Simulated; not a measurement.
# A hole started on one O atom in B2O3 (Cmc2_1)

Question: is an added hole in B2O3 (Cmc2_1) a free carrier or a small polaron? The trial puts it on one O atom. The model is a cell of 80 host atoms; several levels of theory are compared, with their cost.

Calculated with an electronic-structure code; plane-wave PAW DFT, PBEsol+U; relaxation of all atoms of a supercell at fixed charge in a uniform background; PAW set soft_1.

### 1. Set-up

The cell holds 80 atoms: 32 B and 48 O. Cell: a = 9.088 Å, b = 9.088 Å, c = 8.268 Å, α = 90.0°, β = 90.0°, γ = 61.2°. It derives from B2O3 (space group Cmc2_1). Nearest the centre at fractional (0.622, 0.378, 0.500): O56 at 0.00 Å, B12 at 1.63 Å, B73 at 1.63 Å, O48 at 2.37 Å, O49 at 2.37 Å, O9 at 2.41 Å, O68 at 2.41 Å, O17 at 2.44 Å. The cell carries charge +1.

Known beforehand: the electronic dielectric constant, (3.12, 2.97, 3.02), and the static one, (6.34, 6.26, 6.28), from a response run on this crystal (DFPT, PBEsol) at that run's own cell.

The cell's shortest repeat is 8.3 Å.

The centre named in tables marks the trial (one O atom), and distances without another origin count from it. The distances above are those of the displaced start.

### 2. Relaxation with the hole, PBEsol+U (8 eV)

A Hubbard term on the orbitals that would hold the carrier penalises fractional filling; its size is not known beforehand, so several values are tried from the same distorted start. U acts on O p 8.0 eV, through orthogonalised atomic orbitals. A carrier doesn't trap itself from the perfect lattice, where equivalent sites compete, so the atoms around the trial site start displaced and the spin starts there. The total moment is locked to that of one carrier.

qp1_M1_trap.U8relax/input.yaml reads:

```yaml
crystal:
  lattice:
    - [7.82436686, -4.62351441, 0.0]
    - [7.82436686, 4.62351441, 0.0]
    - [0.0, 0.0, 8.26785375]
  atoms:
    - { symbol: B, position: [0.003135, 0.161969, 0.283844] }
    - { symbol: B, position: [0.496865, 0.338031, 0.033844] }
    - { symbol: B, position: [0.161969, 0.003135, 0.033844] }
    - { symbol: B, position: [0.338031, 0.496865, 0.283844] }
    - { symbol: O, position: [0.377551, 0.122449, 0.250002] }
    - { symbol: O, position: [0.122449, 0.377551, 2.0e-06] }
    - { symbol: O, position: [0.460475, 0.330163, 0.209306] }
    - { symbol: O, position: [0.039525, 0.169837, 0.459306] }
    - { symbol: O, position: [0.330163, 0.460475, 0.459306] }
    - { symbol: O, position: [0.169837, 0.039525, 0.209306] }
    - { symbol: B, position: [0.003135, 0.161969, 0.783844] }
    - { symbol: B, position: [0.474125, 0.330864, 0.540012] }
    - { symbol: B, position: [0.161969, 0.003135, 0.533844] }
    - { symbol: B, position: [0.338031, 0.496865, 0.783844] }
    - { symbol: O, position: [0.377551, 0.122449, 0.750002] }
    - { symbol: O, position: [0.122449, 0.377551, 0.500002] }
    - { symbol: O, position: [0.460475, 0.330163, 0.709306] }
    - { symbol: O, position: [0.039525, 0.169837, 0.959306] }
    - { symbol: O, position: [0.330163, 0.460475, 0.959306] }
    - { symbol: O, position: [0.169837, 0.039525, 0.709306] }
    - { symbol: B, position: [0.003135, 0.661969, 0.283844] }
    - { symbol: B, position: [0.496865, 0.838031, 0.033844] }
    - { symbol: B, position: [0.161969, 0.503135, 0.033844] }
    - { symbol: B, position: [0.338031, 0.996865, 0.283844] }
    - { symbol: O, position: [0.377551, 0.622449, 0.250002] }
    - { symbol: O, position: [0.122449, 0.877551, 2.0e-06] }
    - { symbol: O, position: [0.460475, 0.830163, 0.209306] }
    - { symbol: O, position: [0.039525, 0.669837, 0.459306] }
    - { symbol: O, position: [0.330163, 0.960475, 0.459306] }
    - { symbol: O, position: [0.169837, 0.539525, 0.209306] }
    - { symbol: B, position: [0.003135, 0.661969, 0.783844] }
    - { symbol: B, position: [0.496865, 0.838031, 0.533844] }
    - { symbol: B, position: [0.161969, 0.503135, 0.533844] }
    - { symbol: B, position: [0.338031, 0.996865, 0.783844] }
    - { symbol: O, position: [0.377551, 0.622449, 0.750002] }
    - { symbol: O, position: [0.122449, 0.877551, 0.500002] }
    - { symbol: O, position: [0.460475, 0.830163, 0.709306] }
    - { symbol: O, position: [0.039525, 0.669837, 0.959306] }
    - { symbol: O, position: [0.330163, 0.960475, 0.959306] }
    - { symbol: O, position: [0.169837, 0.539525, 0.709306] }
    - { symbol: B, position: [0.503135, 0.161969, 0.283844] }
    - { symbol: B, position: [0.996865, 0.338031, 0.033844] }
    - { symbol: B, position: [0.661969, 0.003135, 0.033844] }
    - { symbol: B, position: [0.838031, 0.496865, 0.283844] }
    - { symbol: O, position: [0.877551, 0.122449, 0.250002] }
    - { symbol: O, position: [0.622449, 0.377551, 2.0e-06] }
    - { symbol: O, position: [0.960475, 0.330163, 0.209306] }
    - { symbol: O, position: [0.539525, 0.169837, 0.459306] }
    - { symbol: O, position: [0.830163, 0.460475, 0.459306] }
    - { symbol: O, position: [0.669837, 0.039525, 0.209306] }
    - { symbol: B, position: [0.503135, 0.161969, 0.783844] }
    - { symbol: B, position: [0.996865, 0.338031, 0.533844] }
    - { symbol: B, position: [0.661969, 0.003135, 0.533844] }
    - { symbol: B, position: [0.838031, 0.496865, 0.783844] }
    - { symbol: O, position: [0.877551, 0.122449, 0.750002] }
    - { symbol: O, position: [0.622449, 0.377551, 0.500002], spin: 1.0 }
    - { symbol: O, position: [0.960475, 0.330163, 0.709306] }
    - { symbol: O, position: [0.539525, 0.169837, 0.959306] }
    - { symbol: O, position: [0.830163, 0.460475, 0.959306] }
    - { symbol: O, position: [0.669837, 0.039525, 0.709306] }
    - { symbol: B, position: [0.503135, 0.661969, 0.283844] }
    - { symbol: B, position: [0.996865, 0.838031, 0.033844] }
    - { symbol: B, position: [0.661969, 0.503135, 0.033844] }
    - { symbol: B, position: [0.838031, 0.996865, 0.283844] }
    - { symbol: O, position: [0.877551, 0.622449, 0.250002] }
    - { symbol: O, position: [0.622449, 0.877551, 2.0e-06] }
    - { symbol: O, position: [0.960475, 0.830163, 0.209306] }
    - { symbol: O, position: [0.539525, 0.669837, 0.459306] }
    - { symbol: O, position: [0.830163, 0.960475, 0.459306] }
    - { symbol: O, position: [0.669837, 0.539525, 0.209306] }
    - { symbol: B, position: [0.503135, 0.661969, 0.783844] }
    - { symbol: B, position: [0.996865, 0.838031, 0.533844] }
    - { symbol: B, position: [0.669136, 0.525875, 0.540012] }
    - { symbol: B, position: [0.838031, 0.996865, 0.783844] }
    - { symbol: O, position: [0.877551, 0.622449, 0.750002] }
    - { symbol: O, position: [0.622449, 0.877551, 0.500002] }
    - { symbol: O, position: [0.960475, 0.830163, 0.709306] }
    - { symbol: O, position: [0.539525, 0.669837, 0.959306] }
    - { symbol: O, position: [0.830163, 0.960475, 0.959306] }
    - { symbol: O, position: [0.669837, 0.539525, 0.709306] }
  host:
    repeats: [2, 2, 2]
    atoms:
      - { symbol: B, position: [0.00627, 0.323938, 0.567688] }
      - { symbol: B, position: [0.99373, 0.676062, 0.067688] }
      # ... 8 more atoms of the perfect host
total_charge: 1
basis:
  ecutwfc: 420
  xc_grid: 2
hamiltonian:
  xc: pbesol
  hubbard:
    sites: [{ species: O, l: p, u_eff: 8.0 }]
    projectors: ortho-atomic
  pseudopotentials: { kind: paw, paw: { folder: soft_1 }, xc_functional: pbe }
kpoints:
  mp_grid: { grid: [1, 1, 1] }
magnetization:
  spin_polarized: true
  initial_magnetization: 1
  spin_locking: { lock_magnetization: hard }
scf:
  occupations: { method: fixed }
  max_iter: 80
output:
  forces: true
  charged_corrections:
    epsilon: [3.12, 2.97, 3.02]
    static_epsilon: [6.34, 6.26, 6.28]
    defect_position: [0.622449, 0.377551, 0.500002]
relax:
  f_tol: 0.02
  max_steps: 60
  random_displacement: { amplitude: 0.02, seed: 7913 }
checkpoint:
  write: "../qp1_M1_trap.U8relax.run"
  compress: false
  write_wavefunctions: true
  write_every: 100000
```

Started as:

```console
dft run input.yaml --threads 4 --pin off --max-ram 9420MiB --backend cpu --events-out ev --progress --plain --runs-dir out
```

Numbers of over 12 decimals in the logs are rounded to 6 here.

Log:

```text
[... repeated set-up lines and file paths are left out, and long positions are rounded to six places ...]
Engine: dft, aarch64-unknown-linux-gnu
Pseudopotentials: kind: paw
Pseudopotential: B, paw, valence charge 3, recommended cutoff 420 eV (normal), soft_1/B.paw
Pseudopotential: O, paw, valence charge 6, recommended cutoff 420 eV (normal), soft_1/O.paw
Functional definition: PBEsol
  exchange = pbesol_x
  correlation = pbesol_c
Crystal: 80 atoms, lattice volume = 598.197 Å³
Basis set: ecut = 420 eV, 11727 PW (Γ), exchange–correlation on 128×128×120 points (8 copies of the dense FFT grid, shifted against one another)
Bands: 272, of which v1, the nominal top of the filled ones, is band 192 counted from 1 (191 counted from 0)
Symmetry: 1 space group operations
k-points: 1
Non-local potential: B, projectors of the file, l = 0: 2, l = 1: 2, l = 2: 1
Non-local potential: O, projectors of the file, l = 0: 2, l = 1: 2, l = 2: 1
PAW form: soft (Blöchl's): semilocal exchange-correlation on the pseudo side does not see the compensation charge
PAW frozen core: B, regenerated for the run's functional, and the local potential with it (the file was generated under x = pbe(κ = 0.804, μ = 0.219515), c = pbe(β = 0.066725))
PAW frozen core: O, regenerated for the run's functional, and the local potential with it (the file was generated under x = pbe(κ = 0.804, μ = 0.219515), c = pbe(β = 0.066725))
PAW one-centre angular grid: B, 110 points (default); XC on 64 Gauss nodes
PAW one-centre angular grid: O, 110 points (default); XC on 64 Gauss nodes
Initial density: superposition of atomic densities (chi_scale 0.1, normalization cell, long waves kept (reshape's long-wave potential 0.06 eV rms))
Starting moments: Σ|m| = 1 μB on 1 of 80 sites
Initial wavefunctions: pseudopotential atomic-orbital guess
Functional: x = pbesol(κ = 0.804, μ = 0.123457), c = pbesol(β = 0.046)
SCF iter   1: F=—  HF=-31716.075885 eV  |F-HF|=—  |Δ(HF+E_count)|=         —  Δρ=7.83e-2 (↑7.69e-2 ↓7.83e-2)  dr2=1.08e2  dr2_m=4.15e-1  M=1.000 μB ∫|m|=1.195 μB  β_m=0.30  ethr=3.10e-3  ⟨swp⟩=5.0  Hψ=1773  notcnv=0  defer=151
preconditioner: auto → Resta (q_TF=auto, 2.533 Å⁻¹)  ε∞=3.1  [insulator: Δε(μ)=0.361 eV  Ē_g=20.719 eV  n_scr=162 (ndim 8)  ℏωp=29.7 eV  f_vac=0.007  ε∞_Penn≈3.1]
spin=Collinear: Resta preconditioning applied to the charge; magnetization (m = ρ↑ − ρ↓) channel mixes plain (no charge-response kernel on spin).
SCF iter   2: F=—  HF=-31712.391132 eV  |F-HF|=—  |Δ(HF+E_count)|=    3.68e0  Δρ=4.33e-2 (↑4.19e-2 ↓4.33e-2)  dr2=3.34e1  dr2_m=2.30e-1  M=1.000 μB ∫|m|=1.163 μB  β_m=0.50  ethr=3.10e-3  ⟨swp⟩=3.0  Hψ=929  notcnv=0  defer=151
SCF iter   3: F=—  HF=-31720.267481 eV  |F-HF|=—  |Δ(HF+E_count)|=    7.88e0  Δρ=1.18e-2 (↑1.11e-2 ↓1.18e-2)  dr2=1.67e0  dr2_m=2.39e-2  M=1.000 μB ∫|m|=1.205 μB  β_m=0.66  ethr=3.10e-3  ⟨swp⟩=3.0  Hψ=875  notcnv=0  defer=154
SCF iter   4: F=—  HF=-31721.203697 eV  |F-HF|=—  |Δ(HF+E_count)|=   9.36e-1  Δρ=2.12e-3 (↑2.12e-3 ↓2.05e-3)  dr2=4.93e-2  dr2_m=1.07e-3  M=1.000 μB ∫|m|=1.123 μB  β_m=0.83  ethr=4.36e-4  ⟨swp⟩=3.5  Hψ=933  notcnv=0  defer=157
SCF iter   5: F=—  HF=-31721.245524 eV  |F-HF|=—  |Δ(HF+E_count)|=   4.18e-2  Δρ=5.55e-4 (↑5.55e-4 ↓4.02e-4)  dr2=3.51e-3  dr2_m=1.29e-4  M=1.000 μB ∫|m|=1.094 μB  β_m=0.85  ethr=1.29e-5  ⟨swp⟩=3.0  Hψ=748  notcnv=0  defer=157
SCF iter   6: F=—  HF=-31721.249425 eV  |F-HF|=—  |Δ(HF+E_count)|=   3.90e-3  Δρ=2.08e-4 (↑1.85e-4 ↓2.08e-4)  dr2=5.77e-4  dr2_m=5.43e-6  M=1.000 μB ∫|m|=1.089 μB  β_m=0.78  ethr=9.16e-7  ⟨swp⟩=3.0  Hψ=923  notcnv=0  defer=157
SCF iter   7: F=—  HF=-31721.249487 eV  |F-HF|=—  |Δ(HF+E_count)|=   6.18e-5  Δρ=4.85e-5 (↑3.79e-5 ↓4.85e-5)  dr2=2.95e-5  dr2_m=1.89e-6  M=1.000 μB ∫|m|=1.088 μB  β_m=0.89  ethr=1.51e-7  ⟨swp⟩=2.0  Hψ=743  notcnv=0  defer=157
iter 8 did not close the SCF: its close was put off for a magnetic moment that had not settled (scf_convergence_deferred on its scf_iter line)
SCF iter   8: F=-31721.249530 eV  HF=-31721.249529 eV  |F-HF|=6.73e-7  |Δ(HF+E_count)|=   4.23e-5  Δρ=2.81e-5 (↑2.24e-5 ↓2.81e-5)  dr2=7.16e-6  dr2_m=8.94e-7  M=1.000 μB ∫|m|=1.088 μB  β_m=0.90  ethr=2.61e-9  ⟨swp⟩=4.0  Hψ=1396  notcnv=0
iter 9 did not close the SCF: its close was put off for a magnetic moment that had not settled (scf_convergence_deferred on its scf_iter line)
SCF iter   9: F=-31721.249539 eV  HF=-31721.249536 eV  |F-HF|=3.05e-6  |Δ(HF+E_count)|=   6.67e-6  Δρ=2.26e-5 (↑5.71e-6 ↓2.26e-5)  dr2=1.38e-6  dr2_m=7.28e-7  M=1.000 μB ∫|m|=1.088 μB  β_m=0.95  ethr=1.87e-9  ⟨swp⟩=1.5  Hψ=1336  notcnv=0
iter 10 did not close the SCF: its close was put off for a magnetic moment that had not settled (scf_convergence_deferred on its scf_iter line)
SCF iter  10: F=-31721.249550 eV  HF=-31721.249547 eV  |F-HF|=2.76e-6  |Δ(HF+E_count)|=   1.07e-5  Δρ=2.06e-5 (↑2.59e-6 ↓2.06e-5)  dr2=8.71e-7  dr2_m=6.38e-7  M=1.000 μB ∫|m|=1.088 μB  β_m=0.97  ethr=3.61e-10  ⟨swp⟩=1.0  Hψ=1375  notcnv=0
iter 11 did not close the SCF: its close was put off for a magnetic moment that had not settled (scf_convergence_deferred on its scf_iter line)
[...]
relax step  10: F+E_penalty+E_count = -31722.74946035 eV  Δ(F+E_penalty+E_count) = -1.650e-2 eV  max|allowed force component| = 1.504e-1 eV/Å  Δτ_max = 0.0633 Å  (21 SCF iters, dr2 threshold 6.63e-5 eV, accepted)
relax step  11: F+E_penalty+E_count = -31722.54731324 eV  Δ(F+E_penalty+E_count) = +2.021e-1 eV  max|allowed force component| = 1.619e0 eV/Å  Δτ_max = 0.1494 Å  (15 SCF iters, dr2 threshold 7.71e-6 eV, rejected (line search))
relax step  12: F+E_penalty+E_count = -31722.75594480 eV  Δ(F+E_penalty+E_count) = -6.484e-3 eV  max|allowed force component| = 6.714e-2 eV/Å  Δτ_max = 0.0450 Å  (18 SCF iters, accepted)
relax step  13: F+E_penalty+E_count = -31722.75617556 eV  Δ(F+E_penalty+E_count) = -2.308e-4 eV  max|allowed force component| = 6.504e-2 eV/Å  Δτ_max = 0.0150 Å  (11 SCF iters, dr2 threshold 8.98e-7 eV, accepted)
relax step  14: F+E_penalty+E_count = -31722.75683105 eV  Δ(F+E_penalty+E_count) = -6.555e-4 eV  max|allowed force component| = 1.091e-2 eV/Å  Δτ_max = 0.0067 Å  (9 SCF iters, dr2 threshold 8.43e-7 eV, accepted)
[...]
relax step  15: F+E_penalty+E_count = -31722.75683109 eV  Δ(F+E_penalty+E_count) = -3.287e-8 eV  max|allowed force component| = 1.090e-2 eV/Å  Δτ_max = 0.0000 Å  (3 SCF iters, accepted)
NSCF: frozen V_eff on 1 k-points
the band table was solved once a step of the walk had ended and its energy, with any forces and stress, was formed, with the checks that follow a solve (2205 applications of the Hamiltonian). They found nothing against the state; [...]
SCF converged after 3 iterations
Magnetization: 1.0000 μB (192.0000 up, 191.0000 down)
Absolute magnetization: 1.0892 μB (∫|ρ↑−ρ↓|, with the PAW one-centre terms)
Spin contamination: 0.0028 ħ² per cell (⟨S²⟩ above its minimum at these occupations)
Per-site moments (μB) at R_I (Å): [(-4.847647767509571e-6, 0.567062), (-1.8493230373467285e-5, 0.565189), (-5.671139290665715e-7, 0.564907), [... 77 left out ...]
Free energy (F): -31722.756831 eV
Harris-Foulkes:  -31722.756831 eV  (|F-HF|=5.15e-9)
Internal energy: -31722.756831 eV  (E = F + TS)
E sigma→0 (E₀):  -31722.756831 eV
Fermi energy:    3.423248 (↑ 3.422126, ↓ 3.423248) eV
--- Per-component energies (eV) ---
  E_band       = -1457.940186
  E_kinetic    = 9828.387818
  E_local      = -19861.825264  (includes V_loc(G=0)·N_el)
  E_nonlocal   = 2853.798798
  E_hartree    = 7104.307907
  E_xc         = -4406.675325
  E_vxc        = -5549.490658  (∫ρ·V_xc dr)
  E_hubbard    = 153.774505  (on-site DFT+U / exact-exchange correction)
  E_vhub       = -646.870374  (the Hubbard potential's part of the band-sum identity)
  E_paw        = -10037.018423  (= ΣΔE_a)
  E_vpaw       = -2290.597082  (= ΣTr[D̂ρ^β])
  E_aug_tail   = 0.041144  (compensation charges beyond the density's cutoff)
  E_ewald      = -17359.712561
  E_core_change = 2.164569  (= ΣΔE_core)
  E_smearing   = -0.000000  (= −TS)
  E_closure    = 0.000000  (closes the sum)
  E_deformation_potential = 15.186608  (in the stress; not in F)
  Σ components = -31722.756831   (vs F -31722.756831, Δ=0.00e0)
--- Forces (eV/Å), atoms counted from 1 ---
  atom   1  B     -0.00115941    -0.00582069    -0.00097160
  atom   2  B      0.00115623     0.00501605     0.00340061
  [... 1 atom left out ...]
  atom   4  B      0.00138384    -0.00094276     0.00680998
  [... 4 atoms left out ...]
  atom   9  O     -0.00149458    -0.00402320    -0.00162966
  [... 2 atoms left out ...]
  atom  12  B     -0.00706286     0.00126891    -0.00181180
  [... 4 atoms left out ...]
  atom  17  O     -0.00467040    -0.00599921     0.00094768
  [... 30 atoms left out ...]
  atom  48  O      0.00214876     0.00487479     0.00535116
  atom  49  O     -0.00238649     0.00522038     0.00364951
  [... 6 atoms left out ...]
  atom  56  O      0.00191813    -0.00017866    -0.00097601
  [... 11 atoms left out ...]
  atom  68  O      0.00024202    -0.00519703    -0.00072004
  [... 4 atoms left out ...]
  atom  73  B      0.00531259     0.00174344    -0.00136060
  [... 6 atoms left out ...]
  atom  80  O      0.00460053    -0.00565906     0.00084341
  max |Σ_I F_I| component: 1.65e-5 eV/Å
--- Charged-cell corrections in eV (Makov–Payne, q = +1.000 e, ε = [6.340, 6.260, 6.280]) ---
  F (periodic)     = -31722.756831  (uncorrected; the corrections below are reported, never added to it)
  E_corr1          = +0.388317  (monopole, q²α_M/2ε̄L, of the cell on which ε is isotropic)
  F Makov-Payne    = -31722.368514  (F + E_corr1; no measured alignment; for a localised charge, not one spread in a band: unchecked)
  no potential alignment in this run, which stands beside a crystal: run the host's input off dft write-host-input, and read the two finished runs by dft place-levels (neither reads a slab, a wire or a sheet, whose cell leaves a vacuum)
--- Band table (eV) ---
  k-point 0 ↑: bands = ["-16.3123", "-15.8796", "-15.5147", "-15.2410", [... 264 left out ...] "19.3188", "19.3288", "19.4326", "19.4431"]
  k-point 0 ↓: bands = ["-16.2292", "-15.8734", "-15.3544", "-15.2393", [... 264 left out ...] "19.3267", "19.3341", "19.4449", "19.4491"]
Occupation matrices written to <dir>
--- Relaxed structure (15 steps of the walk, 12 accepted, 0 SCFs on fresh bases) ---
  F+E_penalty+E_count = -31722.75683109 eV   max|allowed force component| = 1.090e-2 eV/Å
  atoms:
    - { symbol: B, position: [0.005189, 0.162622, 0.283549] }
    - { symbol: B, position: [0.495374, 0.337682, 0.031789] }
    [... 1 atom left out ...]
    - { symbol: B, position: [0.337106, 0.494690, 0.280502] }
    [... 4 atoms left out ...]
    - { symbol: O, position: [0.329749, 0.455419, 0.456739] }
    [... 2 atoms left out ...]
    - { symbol: B, position: [0.479789, 0.331037, 0.535115] }
    [... 4 atoms left out ...]
    - { symbol: O, position: [0.454837, 0.327583, 0.705475] }
    [... 30 atoms left out ...]
    - { symbol: O, position: [0.543335, 0.171484, 0.455722] }
    - { symbol: O, position: [0.828855, 0.457006, 0.455727] }
    [... 6 atoms left out ...]
    - { symbol: O, position: [0.619611, 0.380722, 0.522227] }
    [... 11 atoms left out ...]
    - { symbol: O, position: [0.544927, 0.670596, 0.456736] }
    [... 4 atoms left out ...]
    - { symbol: B, position: [0.669307, 0.520559, 0.535116] }
    [... 6 atoms left out ...]
    - { symbol: O, position: [0.672762, 0.545502, 0.705476] }
```

Wall time 3.9 min (4 threads of Arm Neoverse V1, shared host); peak memory 1.2 GiB.

Step by step:

```
step  energy less that of the first step (eV)  largest force component (eV/Å)
   1                                   0.0000                          2.0492
   2                                  -0.9331                          1.0990
   3                                  -0.6786                          5.3188
   4                                  -1.4497                          0.3158
   5                                  -1.4675                          0.2641
   6                                  -1.4508                          0.5029
   7                                  -1.4768                          0.0909
   8                                  -1.4788                          0.1704
   9                                  -1.4834                          0.2576
  10                                  -1.4999                          0.1504
  11                                  -1.2977                          1.6193
  12                                  -1.5063                          0.0671
  13                                  -1.5066                          0.0650
  14                                  -1.5072                          0.0109
  15                                  -1.5072                          0.0109
```

Relaxation steps 3, 6, 11 were tried and not accepted.

The atoms that moved most (Å, from the sites as typed, ahead of the random displacement, the mean shift of all atoms taken out):

```
atom      dx      dy     dz  length
 O56   0.000   0.028  0.185   0.187
 O25   0.000  -0.092  0.063   0.112
 O35   0.000  -0.102  0.022   0.105
 O76  -0.008   0.078  0.050   0.093
 O16   0.008   0.078  0.050   0.093
 O36   0.000   0.081  0.041   0.091
 O75   0.010  -0.074  0.042   0.086
 O15  -0.010  -0.074  0.042   0.086
```

The moves above count from the input, in which the atoms at the trial site were already displaced.

Neighbours of the ideal centre at the end:

```
atom  distance (Å)
 O56         0.186
 B12         1.573
 B73         1.578
 O48         2.336
 O49         2.341
  O9         2.427
 O68         2.430
 O17         2.466
 O80         2.469
```

Largest moments: 0.67 μB on O56, 0.02 μB on O17 and 0.02 μB on O80. The sizes of the moments in the atoms' spheres add to about 0.7 μB, shared by 1.2 atoms in effect, 99 % of it within 3.2 Å of the largest: the carrier is localised at or next to the trial site.

(Continued in part 2 of 3.)

[Logs are printed without paths, hosts, clocks, repeated set-up lines and the standing remarks that a program may print on its own settings, such as how far it seeks lower states.]

[Hosts, paths, dates, database ids (printed as entryN), source tags and the programs' standing remarks are cut or masked in the printed files.]

[For some hosts the program warned that the k-mesh of the response run may be too coarse for force constants and the static dielectric constant; such warnings are not shown here.]
